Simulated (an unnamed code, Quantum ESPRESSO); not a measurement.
# 1T-CdI2, 1 layer: response to a perpendicular field, part 6 of 6

Aim: how 1T-CdI2, 1 layer screens a field along its normal, and what the field does to its bands.

Quantum ESPRESSO 7.5; plane-wave DFT, vdW-DF-cx, GBRV ultrasoft pseudopotentials made under PBE; geometry and cross-check by the unnamed code with PAW datasets.

So far. Step 14 (Density by pp.x): The density integrates to 26.000 electrons, as the 26 of the input ask. Step 19 (The same in the unnamed code: field 0.1 V/Å): At 0.1 V/Å the unnamed code's dipole is 0.0484 e Å against 0.0487 from pw.x, under another functional.

### Step 22. Self-consistent run, with ecutwfc = 26 and ecutrho = 208

A sensitivity test on the input.

Level of this step: plane-wave DFT, vdW-DF-cx, GBRV ultrasoft pseudopotentials made under PBE (Quantum ESPRESSO 7.5). input_dft overrides the functional of the files.

f1.w0.in reads:

```
&control
  prefix = 'f1.w0'
  outdir = './out'
  pseudo_dir = './pseudo'
  calculation = 'scf'
  tprnfor = .true.
  tefield = .true.
  dipfield = .true.
/
&system
  ibrav = 0
  nat = 3
  ntyp = 2
  ecutwfc = 26
  ecutrho = 208
  input_dft = 'vdw-df-cx'
  occupations = 'smearing'
  smearing = 'fd'
  degauss = 0.004
  edir = 3
  emaxpos = 0.97
  eopreg = 0.04
  eamp = 0.00194469
/
&electrons
  conv_thr = 1e-09
  mixing_beta = 0.4
  electron_maxstep = 120
  mixing_mode = 'plain'
/
ATOMIC_SPECIES
  I   126.9045  i_pbe_v1.uspp.F.UPF
  Cd  112.4140  cd_pbe_v1.uspp.F.UPF
CELL_PARAMETERS angstrom
  4.33318549760080 0.00000000000000 0.00000000000000
  -2.16659274880040 3.75264872023261 -0.00000000000000
  0.00000000000000 -0.00000000000000 19.42293265830000
ATOMIC_POSITIONS crystal
  I   0.666666666667 0.333333333333 0.411595321629
  Cd  0.000000000000 -0.000000000000 0.500000256538
  I   0.333333333333 0.666666666667 0.588404421833
K_POINTS automatic
  6 6 1 0 0 0
```

Launch:

```
OMP_NUM_THREADS=1 mpirun -n 4 pw.x -nk 2 -in f1.w0.in > f1.w0.out
```

The log of the run:

```text
[banner, memory and clock lines left out]
Program PWSCF v.7.5 starts
[citation notice left out]

[...]
bravais-lattice index     =            0
     lattice parameter (alat)  =       8.1885  a.u.
     unit-cell volume          =    2131.3590 (a.u.)^3
     number of atoms/cell      =            3
     number of atomic types    =            2
     number of electrons       =        26.00
     number of Kohn-Sham states=           17
     kinetic-energy cutoff     =      26.0000  Ry
     charge density cutoff     =     208.0000  Ry
     scf convergence threshold =      1.0E-09
     mixing beta               =       0.4000
     number of iterations used =            8  plain     mixing
     Exchange-correlation= VDW-DF-CX
                           (   1   4  27   0   1   0   0)

[...]
PseudoPot. # 1 for I  read from file:
     ./pseudo/i_pbe_v1.uspp.F.UPF
     Pseudo is Ultrasoft + core correction, Zval =  7.0
     Generated by new atomic code, or converted to UPF format
     Using radial grid of  893 points,  6 beta functions with:
                l(1) =   0
                l(2) =   0
                l(3) =   1
                l(4) =   1
                l(5) =   2
                l(6) =   2
     Q(r) pseudized with  8 coefficients,  rinner =    1.500   1.500   1.500
                                                       1.500   1.500

     PseudoPot. # 2 for Cd read from file:
     ./pseudo/cd_pbe_v1.uspp.F.UPF
     Pseudo is Ultrasoft + core correction, Zval = 12.0
     Generated by new atomic code, or converted to UPF format
     Using radial grid of  889 points,  6 beta functions with:
                l(1) =   0
                l(2) =   0
                l(3) =   1
                l(4) =   1
                l(5) =   2
                l(6) =   2
     Q(r) pseudized with  6 coefficients,  rinner =    1.000   1.000   1.000
                                                       1.000   1.000

     atomic species   valence    mass     pseudopotential
     I                 7.00   126.90450     I ( 1.00)
     Cd               12.00   112.41400     Cd( 1.00)

     No symmetry found

[...]
number of k points=    20  Fermi-Dirac smearing, width (Ry)=  0.0040
[...]
Dense  grid:   108055 G-vectors     FFT dimensions: (  40,  40, 180)

     Smooth grid:    38081 G-vectors     FFT dimensions: (  27,  27, 120)

     Check: negative core charge=   -0.000002

     Initial potential from superposition of free atoms

     starting charge      25.4997, renormalised to      26.0000

     negative rho (up, down):  2.129E-02 0.000E+00

     %%%%%%%%%%%%%%%%%%%%%%%%%%%%%%%%%%%%%%%%%%%%%%%%%%%%%%%%%%%%%%%%%%%%%%%%
     %                                                                      %
     % You are using vdW-DF, which was implemented by the Thonhauser group. %
     % possible and the two reviews that describe the various versions:     %
     %                                                                      %
     %                                                                      %
     % If you are calculating stress with vdW-DF, please also cite:         %
     %                                                                      %
     %                                                                      %
     %%%%%%%%%%%%%%%%%%%%%%%%%%%%%%%%%%%%%%%%%%%%%%%%%%%%%%%%%%%%%%%%%%%%%%%%

     %%%%%%%%%%%%%%%%%%%%%%%%%%%%%%%%%%%%%%%%%%%%%%%%%%%%%%%%%%%%%%%%%%%%%%%%
     %                                                                      %
     %  vdW-DF NEWS:                                                        %
     %                                                                      %
     %  * vdW-DF3 is now available. DOI: 10.1021/acs.jctc.0c00471           %
     %    use with input_dft = 'vdW-DF3-opt1' or 'vdW-DF3-opt2'             %
     %                                                                      %
     %  * Unscreened and range-separated hybrid vdW-DF-cx functionals       %
     %    DOI: 10.1063/1.4986522 and 10.1088/1361-648X/ac2ad2               %
     %    use with input_dft = 'vdW-DF-cx0'    and 'vdW-DF-ahcx'            %
     %  * Unscreened and range-separated hybrid vdW-DF2-b86r functionals    %
     %    DOI: 10.1063/1.4986522 and DOI: 10.1103/PhysRevX.12.041003        %
     %    use with input_dft = 'vdW-DF2-br0' and 'vdW-DF2-ahbr'             %
     %                                                                      %
     %%%%%%%%%%%%%%%%%%%%%%%%%%%%%%%%%%%%%%%%%%%%%%%%%%%%%%%%%%%%%%%%%%%%%%%%

     Adding external electric field

     Computed dipole along edir(3) :
        Dipole                0.0000 Ry au,          0.0000 Debye
        Dipole field          0.0000 Ry au,

        E field amplitude [Ha a.u.]:  1.9447E-03
        Potential amp.        0.1370 Ry
        Total length         35.2359 bohr

     Starting wfcs are   17 randomized atomic wfcs

     Self-consistent Calculation

     iteration #  1     ecut=    26.00 Ry     beta= 0.40
     Davidson diagonalization with overlap
     ethr =  1.00E-02,  avg # of iterations =  4.4

     Threshold (ethr) on eigenvalues was too large:
     Diagonalizing with lowered threshold

     Davidson diagonalization with overlap
     ethr =  1.22E-04,  avg # of iterations =  7.2

     negative rho (up, down):  2.094E-02 0.000E+00

     Adding external electric field

     Computed dipole along edir(3) :
        Dipole                0.1880 Ry au,          0.4778 Debye
        Dipole field          0.0011 Ry au,

        E field amplitude [Ha a.u.]:  1.9447E-03
        Potential amp.        0.0589 Ry
        Total length         35.2359 bohr

     total energy              =    -245.36099464 Ry
     estimated scf accuracy    <       0.03836617 Ry

     iteration #  2     ecut=    26.00 Ry     beta= 0.40
[...]
negative rho (up, down):  2.099E-02 0.000E+00

[...]
Dipole                0.0009 Ry au,          0.0022 Debye
[...]
E field amplitude [Ha a.u.]:  1.9447E-03
[...]
total energy              =    -245.36565511 Ry
     estimated scf accuracy    <       0.01123726 Ry

     iteration #  3     ecut=    26.00 Ry     beta= 0.40
[...]
negative rho (up, down):  2.100E-02 0.000E+00

[...]
Dipole                0.0962 Ry au,          0.2444 Debye
[...]
E field amplitude [Ha a.u.]:  1.9447E-03
[...]
total energy              =    -245.36776396 Ry
     estimated scf accuracy    <       0.00731081 Ry

     iteration #  4     ecut=    26.00 Ry     beta= 0.40
[...]
negative rho (up, down):  2.110E-02 0.000E+00

[...]
Dipole                0.0935 Ry au,          0.2376 Debye
[...]
E field amplitude [Ha a.u.]:  1.9447E-03
[...]
total energy              =    -245.36879405 Ry
     estimated scf accuracy    <       0.00057115 Ry

     iteration #  5     ecut=    26.00 Ry     beta= 0.40
[...]
negative rho (up, down):  2.108E-02 0.000E+00

[...]
Dipole                0.0925 Ry au,          0.2351 Debye
[...]
E field amplitude [Ha a.u.]:  1.9447E-03
[...]
total energy              =    -245.36884070 Ry
     estimated scf accuracy    <       0.00003285 Ry

     iteration #  6     ecut=    26.00 Ry     beta= 0.40
[...]
negative rho (up, down):  2.105E-02 0.000E+00

[...]
Dipole                0.0917 Ry au,          0.2330 Debye
[...]
E field amplitude [Ha a.u.]:  1.9447E-03
[...]
total energy              =    -245.36886200 Ry
     estimated scf accuracy    <       0.00000263 Ry

     iteration #  7     ecut=    26.00 Ry     beta= 0.40
[...]
negative rho (up, down):  2.103E-02 0.000E+00

[...]
Dipole                0.0918 Ry au,          0.2334 Debye
[...]
E field amplitude [Ha a.u.]:  1.9447E-03
[...]
total energy              =    -245.36886448 Ry
     estimated scf accuracy    <       0.00000050 Ry

     iteration #  8     ecut=    26.00 Ry     beta= 0.40
[...]
negative rho (up, down):  2.103E-02 0.000E+00

[...]
Dipole                0.0920 Ry au,          0.2338 Debye
[...]
E field amplitude [Ha a.u.]:  1.9447E-03
[...]
total energy              =    -245.36886516 Ry
     estimated scf accuracy    <       0.00000004 Ry

     iteration #  9     ecut=    26.00 Ry     beta= 0.40
[...]
negative rho (up, down):  2.102E-02 0.000E+00

[...]
Dipole                0.0919 Ry au,          0.2337 Debye
[...]
E field amplitude [Ha a.u.]:  1.9447E-03
[...]
total energy              =    -245.36886536 Ry
     estimated scf accuracy    <          3.0E-09 Ry

     iteration # 10     ecut=    26.00 Ry     beta= 0.40
[...]
negative rho (up, down):  2.102E-02 0.000E+00

[...]
Dipole                0.0918 Ry au,          0.2335 Debye
[...]
E field amplitude [Ha a.u.]:  1.9447E-03
[...]
End of self-consistent calculation

          k = 0.0000 0.0000 0.0000 (  4823 PWs)   bands (ev):

   -14.7565 -14.2936 -10.3900 -10.3900 -10.2814 -10.2172 -10.2172  -6.0722
    -3.6767  -3.2621  -3.2621  -2.9967  -2.9967  -0.2870   1.5315   1.8210
     2.4602

          k = 0.0000 0.1925 0.0000 (  4809 PWs)   bands (ev):

   -14.6473 -14.2684 -10.3735 -10.3378 -10.2598 -10.2214 -10.2130  -6.0765
    -4.1335  -3.6148  -3.5744  -3.5550  -2.9963   0.1755   1.9388   2.2564
     2.6975

[...]
the Fermi energy is    -1.7690 ev

!    total energy              =    -245.36886568 Ry
     estimated scf accuracy    <          7.8E-10 Ry
     smearing contrib. (-TS)   =      -0.00000000 Ry
     internal energy E=F+TS    =    -245.36886568 Ry

     The total energy is F=E-TS. E is the sum of the following terms:
     one-electron contribution =    -544.90788580 Ry
     hartree contribution      =     282.46285394 Ry
     xc contribution           =    -135.36021242 Ry
     ewald contribution        =     152.43668610 Ry
     electric field correction =      -0.00030750 Ry

     convergence has been achieved in  10 iterations

     negative rho (up, down):  2.102E-02 0.000E+00

     Forces acting on atoms (cartesian axes, Ry/au):

     atom    1 type  1   force =    -0.00000039   -0.00000008    0.00533660
     atom    2 type  2   force =     0.00000089    0.00000033    0.00143243
     atom    3 type  1   force =    -0.00000049   -0.00000025   -0.00676903

     Total force =     0.008738     Total SCF correction =     0.000141

[...]
```

The changed values were drawn from a wide range, not chosen for quality; the comparison shows what they did here together.

Beside the run it was changed from:

```tsv
quantity	this run	unchanged run	difference
dipole along the normal (e·Å)	0.04861	0.04868	-6.2e-5
free energy (eV)	-3338.413	-3338.499	0.086
SCF iterations	10	8
```

The free energy moves by +29 meV an atom.

This run starts from superposed atoms, the unchanged one from a saved density, so their iteration counts don't compare.

The physical values in this table move by up to 0.13 %.

### Step 23. A check by hand

α = Δp/E = (0.04868 − (0.00000)) e Å / 0.1 V/Å = 0.4868 e Å²/V; times e/(4πε₀) = 14.40 V Å this is 7.009 Å³. With A = 16.261 Å², 4πα/A = 5.417 Å.

### Step 24. Results

```yaml
polarisability_along_the_normal_a_cell: 7.01 Å³
sheet_polarisability_4pi_alpha_a: 5.42 Å
dipole_without_a_field: 0 e·Å
kohn_sham_ionisation_potential_upper_face: 6.51 eV
gap_along_the_path_at_0_v_a: 2.44 eV
gap_along_the_path_at_0p2_v_a: 2.43 eV
gap_along_the_path_at_minus_0p2_v_a: 2.43 eV
```

**Reading.** The sheet answers a field with a polarisability of 7.01 Å³ a cell, or 4πα/A = 5.42 Å (vdW-DF-cx, GBRV ultrasoft (made under PBE)). In pw.x the dipole follows the field linearly over the range tried. A perfect conductor 5.42 Å thick would screen alike; the outer atoms lie 3.43 Å apart. At 0.1 V/Å the sheet takes 0.542 eV off the potential drop. At 0.2 V/Å the gap along the path is unchanged within 0.01 eV. Quantum ESPRESSO and the unnamed code give 7.010 and 6.977 Å³ for the polarisability (pw.x from 0 and 0.1 V/Å, the unnamed code from ±0.1 V/Å, under PBE), which agree. The ions stay at their zero-field places, so this is the electrons' response alone. Semilocal gaps are too small, and in strong fields empty levels can belong to the vacuum. Spin-orbit coupling is left out; depending on the atoms that carry the levels of interest, it can split and shift them by tens to hundreds of meV.

[Logs are printed without paths, hosts, clocks, repeated set-up lines and the standing remarks that a program may print on its own settings, such as how far it seeks lower states.]

[Hosts, paths, dates, database ids (printed as entryN), source tags and the programs' standing remarks are cut or masked in the printed files.]

[Maps of the electrostatic potential energy from the unnamed code leave out the sawtooth potential of an applied field or a dipole correction, so their vacuum need not be flat; planar profiles and work functions include it.]
